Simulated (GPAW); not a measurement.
# BaF2 (Frankdicksonite, Fm-3m): the F K absorption edge

What does one-electron theory with a core hole give for the F K edge of BaF2 (Frankdicksonite, Fm-3m)?

Method: X-ray absorption from dipole matrix elements to empty bands, plane-wave PAW PBE, in GPAW 26.7.0.

## 1. The structure

Symmetry: Fm-3m, No. 225, cubic system. Conventional cell: a = 6.200 Å, b = 6.200 Å, c = 6.200 Å, α = 90.00°, β = 90.00°, γ = 90.00°. Nearest to Ba lie 8 F at 2.68 Å. Nearest to F lie 4 Ba at 2.68 Å. Farther neighbours and most contacts between anions are not listed.

## 2. Ground state of the crystal

A plain self-consistent run shows whether there is a gap, which decides the set-up of the core-hole run.

Input file scf.py:

```python
import numpy as np
from ase import Atoms
from ase.parallel import parprint, paropen
from gpaw import GPAW, PW, FermiDirac, Mixer, MixerDif, setup_paths
from gpaw.test import gen
setup_paths.insert(0, '.')
gen('F', name='nch1s', xcname='PBE', corehole=(1, 0, 0), write_xml=True)
from gpaw.mpi import world
world.barrier()

atoms = Atoms('BaF2',
    cell=[[0, 3.10005, 3.10005],
     [3.10005, 0, 3.10005],
     [3.10005, 3.10005, 0]],
    scaled_positions=[[0, 0, 0],
     [0.75, 0.75, 0.75],
     [0.25, 0.25, 0.25]],
    pbc=True)
atoms.calc = calc = GPAW(legacy_gpaw=True, mode=PW(500, force_complex_dtype=True), xc='PBE', setups={1: 'nch1s'},
    kpts={'size': (7, 7, 7), 'gamma': True}, occupations=FermiDirac(0.05),
    charge=0, mixer=Mixer(0.1, 5, 50), maxiter=150,
    convergence={'density': 0.0001, 'eigenstates': 1e-6}, txt='scf.txt')
energy = atoms.get_potential_energy() + calc.get_reference_energy()
ef = calc.get_fermi_level()
out = dict(energy=energy, fermi=ef, forces=atoms.get_forces().tolist())
parprint(f'all-electron energy {energy:.4f} eV, Fermi level {ef:.4f} eV')
ev = np.array([[calc.get_eigenvalues(k, s) for k in range(len(calc.get_ibz_k_points()))] for s in range(calc.get_number_of_spins())])
out['homo'], out['lumo'], out['counts'] = ev[ev < ef].max(), ev[ev > ef].min(), sorted(set((ev < ef).sum((0, 2)).tolist()))
out['filled'] = (ev[:, 0] < ef).sum(1).tolist()
import json
with paropen('out.json', 'w') as f:
    json.dump(out, f)
```

Started as:

```sh
$ OMP_NUM_THREADS=1 mpirun -n 4 gpaw python scf.py
```

Numbers of over 12 decimals in the logs are rounded to 6 here.

Output:

```text
Input parameters:
  convergence: {density: 0.0001,
                eigenstates: 1e-06}
  kpts: {gamma: True,
         size: (7, 7, 7)}
  maxiter: 150
  mixer: {backend: pulay,
          beta: 0.1,
          method: separate,
          nmaxold: 5,
          weight: 50}
  mode: {ecut: 500.0,
         force_complex_dtype: True,
         name: pw}
  occupations: {fixmagmom: False,
                name: fermi-dirac,
                width: 0.05}
  setups: {1: nch1s}
  xc: PBE

Initialize ...

[... PAW data sets ...]

Reference energy: -226706.004222  # eV

Spin-paired calculation

[... convergence settings ...]
Symmetries present (total): 24
  [... symmetry matrices ...]

343 k-points: 7 x 7 x 7 Monkhorst-Pack grid
20 k-points in the irreducible part of the Brillouin zone
       k-points in crystal coordinates                weights
   0:     0.00000000    0.00000000    0.00000000          1/343
   1:     0.14285714    0.14285714    0.00000000          6/343
   2:     0.14285714    0.14285714    0.14285714          8/343
   3:     0.28571429    0.14285714    0.14285714         12/343
   4:     0.28571429    0.28571429    0.00000000          6/343
   5:     0.28571429    0.28571429    0.14285714         24/343
   6:     0.28571429    0.28571429    0.28571429          8/343
   7:     0.42857143   -0.28571429   -0.28571429         12/343
   8:     0.42857143    0.28571429   -0.42857143         48/343
   9:     0.42857143    0.28571429   -0.28571429         24/343
          ...
  19:     0.42857143    0.42857143    0.42857143          8/343

Wave functions: Plane wave expansion
  Cutoff energy: 500.000 eV
  Number of coefficients (min, max): 1459, 1532
  Pulay-stress correction: 0.000000 eV/Ang^3 (de/decut=0.000000)
  Using FFTW library
  Wavefunction extrapolation:
    Improved wavefunction reuse through dual PAW basis

Occupation numbers: Fermi-Dirac:
  width: 0.0500  # eV

Eigensolver
   Davidson(niter=2)

Densities:
  Coarse grid: 24*24*24 grid
  Fine grid: 48*48*48 grid
  Total Charge: 0.000000

Density mixing:
  Method: separate
  Backend: pulay
  Linear mixing parameter: 0.1
  old densities: 5
  Width of damping distribution: 1.1
  Damping of long wavelength oscillations: 50

[... Hamiltonian set-up ...]
Number of atoms: 3
Number of atomic orbitals: 13
Number of bands in calculation: 13
Number of valence electrons: 24
Bands to converge: occupied

... initialized

Initializing position-dependent things.

Density initialized from atomic densities
Creating initial wave functions:
  13 bands from LCAO basis set

                     F

            F

       Ba

Atomic positions and initial magnetic moments

Positions:
   0 Ba     0.000000    0.000000    0.000000    ( 0.0000,  0.0000,  0.0000)
   1 F      4.650075    4.650075    4.650075    ( 0.0000,  0.0000,  0.0000)
   2 F      1.550025    1.550025    1.550025    ( 0.0000,  0.0000,  0.0000)

Unit cell:
           periodic     x           y           z      points  spacing
  1. axis:    yes    0.000000    3.100050    3.100050    24     0.1492
  2. axis:    yes    3.100050    0.000000    3.100050    24     0.1492
  3. axis:    yes    3.100050    3.100050    0.000000    24     0.1492

  Lengths:   4.384133   4.384133   4.384133
  Angles:   60.000000  60.000000  60.000000

Effective grid spacing dv^(1/3) = 0.1627

iter:   1   -17.632328
iter:   2   -17.166578   -0.83  -1.13
iter:   3   -16.745242   -0.47  -1.23
iter:   4   -16.864692   -0.96  -1.43
iter:   5   -16.797664   -1.32  -1.72
iter:   6   -16.796869   -3.52  -2.47
iter:   7   -16.799815c  -2.61  -2.71
iter:   8   -16.797888c  -2.43  -2.48
iter:   9   -16.797671c  -3.87  -2.71
iter:  10   -16.796870c  -4.68  -2.70
iter:  11   -16.797112c  -5.49  -2.82
iter:  12   -16.796367c  -2.93  -2.78
iter:  13   -16.796358c  -4.36  -3.05
iter:  14   -16.796460c  -3.41  -3.07
iter:  15   -16.796187c  -4.46  -3.15
iter:  16   -16.796193c  -4.81  -3.96
iter:  17   -16.796189c  -6.76c -4.10c

Converged after 17 iterations.

Dipole moment: (0.000000, 0.000000, 0.000000) |e|*Ang

Energy contributions relative to reference atoms: (reference = -226706.004222)

Kinetic:        +20.620920
Potential:      -19.459161
External:        +0.000000
XC:             -18.373716
Entropy (-ST):   -0.000000
Local:           +0.415768
SIC:             +0.000000
--------------------------
Free energy:    -16.796189
Extrapolated:   -16.796189

Showing only first 2 kpts
 Kpt  Band  Eigenvalues  Occupancy
  0    10      1.76537    2.00000
  0    11      1.76537    2.00000
  0    12      8.62514    0.00000

  1    10      1.79058    2.00000
  1    11      1.79080    2.00000
  1    12      9.21714    0.00000

Fermi level: 3.81721

Gap: 6.800 eV
Transition (v -> c):
  (s=0, k=11, n=11, [0.43, 0.29, 0.14]) -> (s=0, k=0, n=12, [0.00, 0.00, 0.00])
Direct/indirect transitions are different
Direct gap: 6.860 eV
Transition at: (s=0, k=0, n=11, [0.00, 0.00, 0.00])

Forces in eV/Ang:
  0 Ba    0.00000   -0.00000   -0.00000
  1 F    -0.00000   -0.00000   -0.00000
  2 F    -0.00000   -0.00000    0.00000
Scalar-relativistic atomic PBE calculation for F (Fluorine, Z=9)
Core hole in 1s state (1s occupation: 2.0)
300 radial gridpoints.
|------------------------------------------------|
|------------------------------------------------|
[... the atom generator's iteration count ...]

Energy contributions:
-------------------------
Kinetic:      +99.650231
XC:           -10.213739
Potential:   -189.177126
-------------------------
Total:        -99.740635

state      eigenvalue         ekin         rmax
-----------------------------------------------
1s^2.0 :   -24.376589    37.227293        0.114
2s^2.0 :    -1.098729     4.184364        0.764
2p^5.0 :    -0.408283     3.365383        0.707
-----------------------------------------------
(units: Bohr and Hartree)

Generating PAW setup
Kinetic energy of the core from tauc = 74.529793
Cutoffs:
rc(s)=1.200
rc(p)=1.200
rc(d)=1.200
rc(vbar)=1.080
rc(comp)=1.200
rc(nct)=1.200

Kinetic energy of the core states: 74.454586
Charge: 0.0
Core electrons: 2.0
Valence electrons: 7.0
Pseudo-core charge: 0.000368
Shape function alpha=6.944
Pseudo-electron charge 6.025586
state    eigenvalue         norm
--------------------------------
2s(2) :    -1.098729     1.064204
*s    :    -0.098729
2p(5) :    -0.408283     0.779362
*p    :     0.591717
*d    :     0.000000
--------------------------------

Diagonalizing with gridspacing h=0.050

state   all-electron     PAW
-------------------------------
2s:      -1.098729    -1.100423
2p:      -0.408283    -0.410405
*d:                    0.052031
*f:                    0.079032
-------------------------------
all-electron energy -226722.8004 eV, Fermi level 3.8172 eV
```

Elapsed: 6.5 s, on 4 MPI ranks of Arm Neoverse V1, shared host; peak memory 0.18 GiB.

The mesh shows a gap of 6.80 eV, so the hole is first treated in a charged cell, without the excited electron.

## 3. Spectrum without a core hole, F atom 2

This cheap baseline ignores the attraction of the hole: it shows the absorber's empty states as they are in the ground state. The data set with a hole of occupation 0 only carries the core orbital.

The absorber has 4 Ba at 2.68 Å (tetrahedral, site symmetry -43m).

Input file xas.py:

```python
import numpy as np
from ase import Atoms
from ase.parallel import parprint, paropen
from gpaw import GPAW, PW, FermiDirac, Mixer, MixerDif, setup_paths
from gpaw.test import gen
setup_paths.insert(0, '.')
gen('F', name='nch1s', xcname='PBE', corehole=(1, 0, 0), write_xml=True)
from gpaw.mpi import world
world.barrier()

atoms = Atoms('BaF2',
    cell=[[0, 3.10005, 3.10005],
     [3.10005, 0, 3.10005],
     [3.10005, 3.10005, 0]],
    scaled_positions=[[0, 0, 0],
     [0.75, 0.75, 0.75],
     [0.25, 0.25, 0.25]],
    pbc=True)
atoms.calc = calc = GPAW(legacy_gpaw=True, mode=PW(500, force_complex_dtype=True), xc='PBE', setups={1: 'nch1s'},
    kpts={'size': (7, 7, 7), 'gamma': True}, occupations=FermiDirac(0.02),
    charge=0, mixer=Mixer(0.1, 5, 50), maxiter=150,
    convergence={'density': 0.0001, 'eigenstates': 1e-6}, txt='scf.txt')
energy = atoms.get_potential_energy() + calc.get_reference_energy()
ef = calc.get_fermi_level()
out = dict(energy=energy, fermi=ef, forces=atoms.get_forces().tolist())
parprint(f'all-electron energy {energy:.4f} eV, Fermi level {ef:.4f} eV')
ev = np.array([[calc.get_eigenvalues(k, s) for k in range(len(calc.get_ibz_k_points()))] for s in range(calc.get_number_of_spins())])
out['homo'], out['lumo'], out['counts'] = ev[ev < ef].max(), ev[ev > ef].min(), sorted(set((ev < ef).sum((0, 2)).tolist()))
out['filled'] = (ev[:, 0] < ef).sum(1).tolist()

from ase.units import Ha
from gpaw.xas import dipole_matrix_elements
nb = int(calc.get_number_of_electrons() / 2) + 39
top = nb
nscf = calc.fixed_density(kpts={'size': (6, 6, 6), 'gamma': True},
    convergence={'eigenstates': 1.0}, txt='nscf.txt')
nscf.diagonalize_full_hamiltonian(nbands=nb)
cell = atoms.cell.array
ops = [cell.T @ U.T @ np.linalg.inv(cell.T) for U in nscf.wfs.kd.symmetry.op_scc]
filled = [12]  # bands filled in the ground state, by spin
E = np.arange(-25, 34, 0.1)
fwhm = np.interp(E, [4, 25], [0.9, 3.5])
Y, X, zero, highest = 0, 0, 1e9, 1e9
for spin in range(nscf.get_number_of_spins()):
    wfs = nscf.wfs
    mine = wfs.bd.get_slice()  # this rank's bands
    A = dipole_matrix_elements(wfs.setups[1])
    eps = np.zeros((wfs.kd.nibzkpts, nb))
    d = np.zeros((3, A.shape[1], wfs.kd.nibzkpts, nb), complex)
    for kpt in wfs.kpt_u:
        if kpt.s == spin and 1 in kpt.P_ani:
            eps[kpt.k, mine] = kpt.eps_n * Ha
            d[:, :, kpt.k, mine] = (kpt.weight * wfs.nspins / 2) ** 0.5 * np.inner(A, kpt.P_ani[1])
    world.sum(eps)
    world.sum(d)
    T = np.einsum('amkn,bmkn->abkn', d, d.conj()).real
    T = sum(np.einsum('ai,ijkn,bj->abkn', R, T, R) for R in ops) / len(ops)
    empty = np.ones_like(eps, bool) & (np.arange(nb) >= filled[spin])
    zero, highest = min(zero, eps[empty].min()), min(highest, eps[:, top - 1].min())
    lines = [(eps, T, empty)] if spin == 0 else lines + [(eps, T, empty)]
for eps, T, empty in lines:
    f = np.einsum('aakn->akn', T).reshape(3, -1)
    x = eps.ravel() - zero
    w = np.interp(x, E, fwhm) / 2.35482
    g = np.exp(-0.5 * ((E[:, None] - x) / w) ** 2) / (w * (2 * np.pi) ** 0.5)
    Y = Y + (f * empty.ravel()) @ g.T
    X = X + (f * ~empty.ravel()) @ g.T
out.update(E=E.round(2).tolist(), xas=Y.tolist(), xes=X.tolist(), zero=zero, valid=highest - zero, nk=len(eps), nb=nb)
for i in range(0, len(E), 10):
    parprint(f'{E[i]:7.2f}', *(f'{v:10.3e}' for v in Y[:, i]))
import json
with paropen('out.json', 'w') as f:
    json.dump(out, f)
```

Started as:

```sh
$ OMP_NUM_THREADS=1 mpirun -n 4 gpaw python xas.py
```

Output:

```text
Input parameters:
  convergence: {density: 0.0001,
                eigenstates: 1e-06}
  kpts: {gamma: True,
         size: (7, 7, 7)}
  maxiter: 150
  mixer: {backend: pulay,
          beta: 0.1,
          method: separate,
          nmaxold: 5,
          weight: 50}
  mode: {ecut: 500.0,
         force_complex_dtype: True,
         name: pw}
  occupations: {fixmagmom: False,
                name: fermi-dirac,
[...]
*p    :     0.591717
*d    :     0.000000
--------------------------------

Diagonalizing with gridspacing h=0.050

state   all-electron     PAW
-------------------------------
2s:      -1.098729    -1.100423
2p:      -0.408283    -0.410405
*d:                    0.052031
*f:                    0.079032
-------------------------------
all-electron energy -226722.8004 eV, Fermi level 3.8172 eV
[...]
32.00  4.671e-05  4.671e-05  4.671e-05
  33.00  3.663e-05  3.663e-05  3.663e-05
[key lines of the parts left out:]
Converged after 17 iterations.
Dipole moment: (0.000000, 0.000000, 0.000000) |e|*Ang
Free energy:    -16.796189
Fermi level: 3.81721
```

Run time: 41 s. Hardware: 4 MPI ranks; peak memory 0.4 GiB.

The F K spectrum, F atom 2, no core hole (energy from the lowest empty level; intensity scaled to a mean of 1 over the first 20 eV):

```csv
E (eV),intensity
-2.0,0.00
-1.4,0.00
-0.8,0.00
-0.2,0.04
0.4,0.54
1.0,1.29
1.6,0.79
2.2,0.70
2.8,1.20
3.4,1.21
4.0,1.19
4.6,2.57
5.2,2.32
5.8,0.74
6.4,0.61
7.0,1.00
7.6,1.17
8.2,0.98
8.8,0.85
9.4,0.83
10.0,0.81
10.6,0.79
11.2,0.78
11.8,0.74
12.4,0.68
13.0,0.66
13.6,0.74
14.2,0.91
14.8,1.02
15.4,0.97
16.0,0.84
16.6,0.79
17.2,0.89
17.8,1.07
18.4,1.21
19.0,1.21
19.6,1.04
20.2,0.80
20.8,0.59
21.4,0.47
22.0,0.47
22.6,0.55
23.2,0.68
23.8,0.82
24.4,0.93
25.0,0.99
25.6,0.98
26.2,0.93
26.8,0.87
27.4,0.84
28.0,0.86
28.6,0.93
29.2,1.04
29.8,1.14
30.4,1.20
31.0,1.19
```

Main maxima below 24 eV (height): 1.0 eV (1.29), 3.0 eV (1.21), 4.9 eV (2.91), 7.5 eV (1.17), 14.9 eV (1.02) and 18.7 eV (1.23). A K edge sees empty p states on the absorber.

The same matrix elements for filled bands give the F K emission of F atom 2 (ground-state approximation; energy from the lowest empty level, largest value 1):

```csv
E (eV),emission
-24.00,0.00
-23.25,0.00
-22.50,0.00
-21.75,0.00
-21.00,0.00
-20.25,0.00
-19.50,0.00
-18.75,0.00
-18.00,0.00
-17.25,0.00
-16.50,0.00
-15.75,0.00
-15.00,0.02
-14.25,0.00
-13.50,0.00
-12.75,0.00
-12.00,0.00
-11.25,0.00
-10.50,0.00
-9.75,0.00
-9.00,0.01
-8.25,0.31
-7.50,0.91
-6.75,0.68
-6.00,0.03
-5.25,0.00
-4.50,0.00
-3.75,0.00
-3.00,0.00
-2.25,0.00
-1.50,0.00
-0.75,0.00
0.00,0.00
0.75,0.00
1.50,0.00
2.25,0.00
3.00,0.00
```

Emission maxima: -7.2 eV (1.00).

## 4. Supercell without a hole, the energy reference

The photon energy needs a difference of total energies, so the cell and mesh of the coming hole run are first run without a hole.

scf.py: that of step 2 with these lines changed.

```diff
@@ -10,12 +10,27 @@
 
-atoms = Atoms('BaF2',
-    cell=[[0, 3.10005, 3.10005],
-     [3.10005, 0, 3.10005],
-     [3.10005, 3.10005, 0]],
+atoms = Atoms('Ba6F12',
+    cell=[[3.10005, 6.2001, 3.10005],
+     [3.10005, -6.2001, 3.10005],
+     [3.10005, -3.10005, -6.2001]],
     scaled_positions=[[0, 0, 0],
-     [0.75, 0.75, 0.75],
-     [0.25, 0.25, 0.25]],
+     [0.66666667, 0, 0.33333333],
+     [0.5, 0.5, 0],
+     [0.33333333, 0, 0.66666667],
+     [0.16666667, 0.5, 0.33333333],
+     [0.83333333, 0.5, 0.66666667],
+     [0.125, 0.375, 0],
+     [0.79166667, 0.375, 0.33333333],
+     [0.625, 0.875, 0],
+     [0.45833333, 0.375, 0.66666667],
+     [0.29166667, 0.875, 0.33333333],
+     [0.95833333, 0.875, 0.66666667],
+     [0.375, 0.125, 0],
+     [0.04166667, 0.125, 0.33333333],
+     [0.875, 0.625, 0],
+     [0.70833333, 0.125, 0.66666667],
+     [0.54166667, 0.625, 0.33333333],
+     [0.20833333, 0.625, 0.66666667]],
     pbc=True)
-atoms.calc = calc = GPAW(legacy_gpaw=True, mode=PW(500, force_complex_dtype=True), xc='PBE', setups={1: 'nch1s'},
-    kpts={'size': (7, 7, 7), 'gamma': True}, occupations=FermiDirac(0.05),
+atoms.calc = calc = GPAW(legacy_gpaw=True, mode=PW(500, force_complex_dtype=True), xc='PBE', setups={6: 'nch1s'},
+    kpts={'size': (3, 3, 3), 'gamma': True}, occupations=FermiDirac(0.02),
     charge=0, mixer=Mixer(0.1, 5, 50), maxiter=150,
```

Started as:

```sh
$ OMP_NUM_THREADS=1 mpirun -n 4 gpaw python scf.py
```

Output:

```text
Input parameters:
  convergence: {density: 0.0001,
                eigenstates: 1e-06}
  kpts: {gamma: True,
         size: (3, 3, 3)}
  maxiter: 150
  mixer: {backend: pulay,
          beta: 0.1,
          method: separate,
          nmaxold: 5,
          weight: 50}
  mode: {ecut: 500.0,
         force_complex_dtype: True,
         name: pw}
  occupations: {fixmagmom: False,
                name: fermi-dirac,
[...]
2s(2) :    -1.098729     1.064204
*s    :    -0.098729
2p(5) :    -0.408283     0.779362
*p    :     0.591717
*d    :     0.000000
--------------------------------

Diagonalizing with gridspacing h=0.050

state   all-electron     PAW
-------------------------------
2s:      -1.098729    -1.100423
2p:      -0.408283    -0.410405
*d:                    0.052031
*f:                    0.079032
-------------------------------
all-electron energy -1360336.8538 eV, Fermi level 3.8249 eV
[key lines of the parts left out:]
Converged after 28 iterations.
Dipole moment: (0.000000, 0.000000, 0.000000) |e|*Ang
Free energy:   -100.829212
Fermi level: 3.82495
```

The job ended after 1.8 min (4 MPI ranks; peak memory 0.31 GiB; 7.1 min of CPU time).

Reference energy: -1360336.854 eV with the cores included.

[end of part 1 of 2]

[Banner, clock and machine lines of the logs are left out without a mark of their own.]

[Logs are printed without paths, hosts, clocks, repeated set-up lines and the standing remarks that a program may print on its own settings, such as how far it seeks lower states.]

[Hosts, paths, dates, database ids (printed as entryN), source tags and the programs' standing remarks are cut or masked in the printed files.]

[Lists of maxima count a maximum above −3 eV only where it reaches 4 % of the highest in the window and stands out from its surroundings by 2 % of it (1.5 % where it reaches 55 %); shoulders and weaker maxima are passed over, and of the rest the first, up to two pre-edge ones and the few strongest are named.]

[This study's Quantum ESPRESSO runs used version 7.5.]
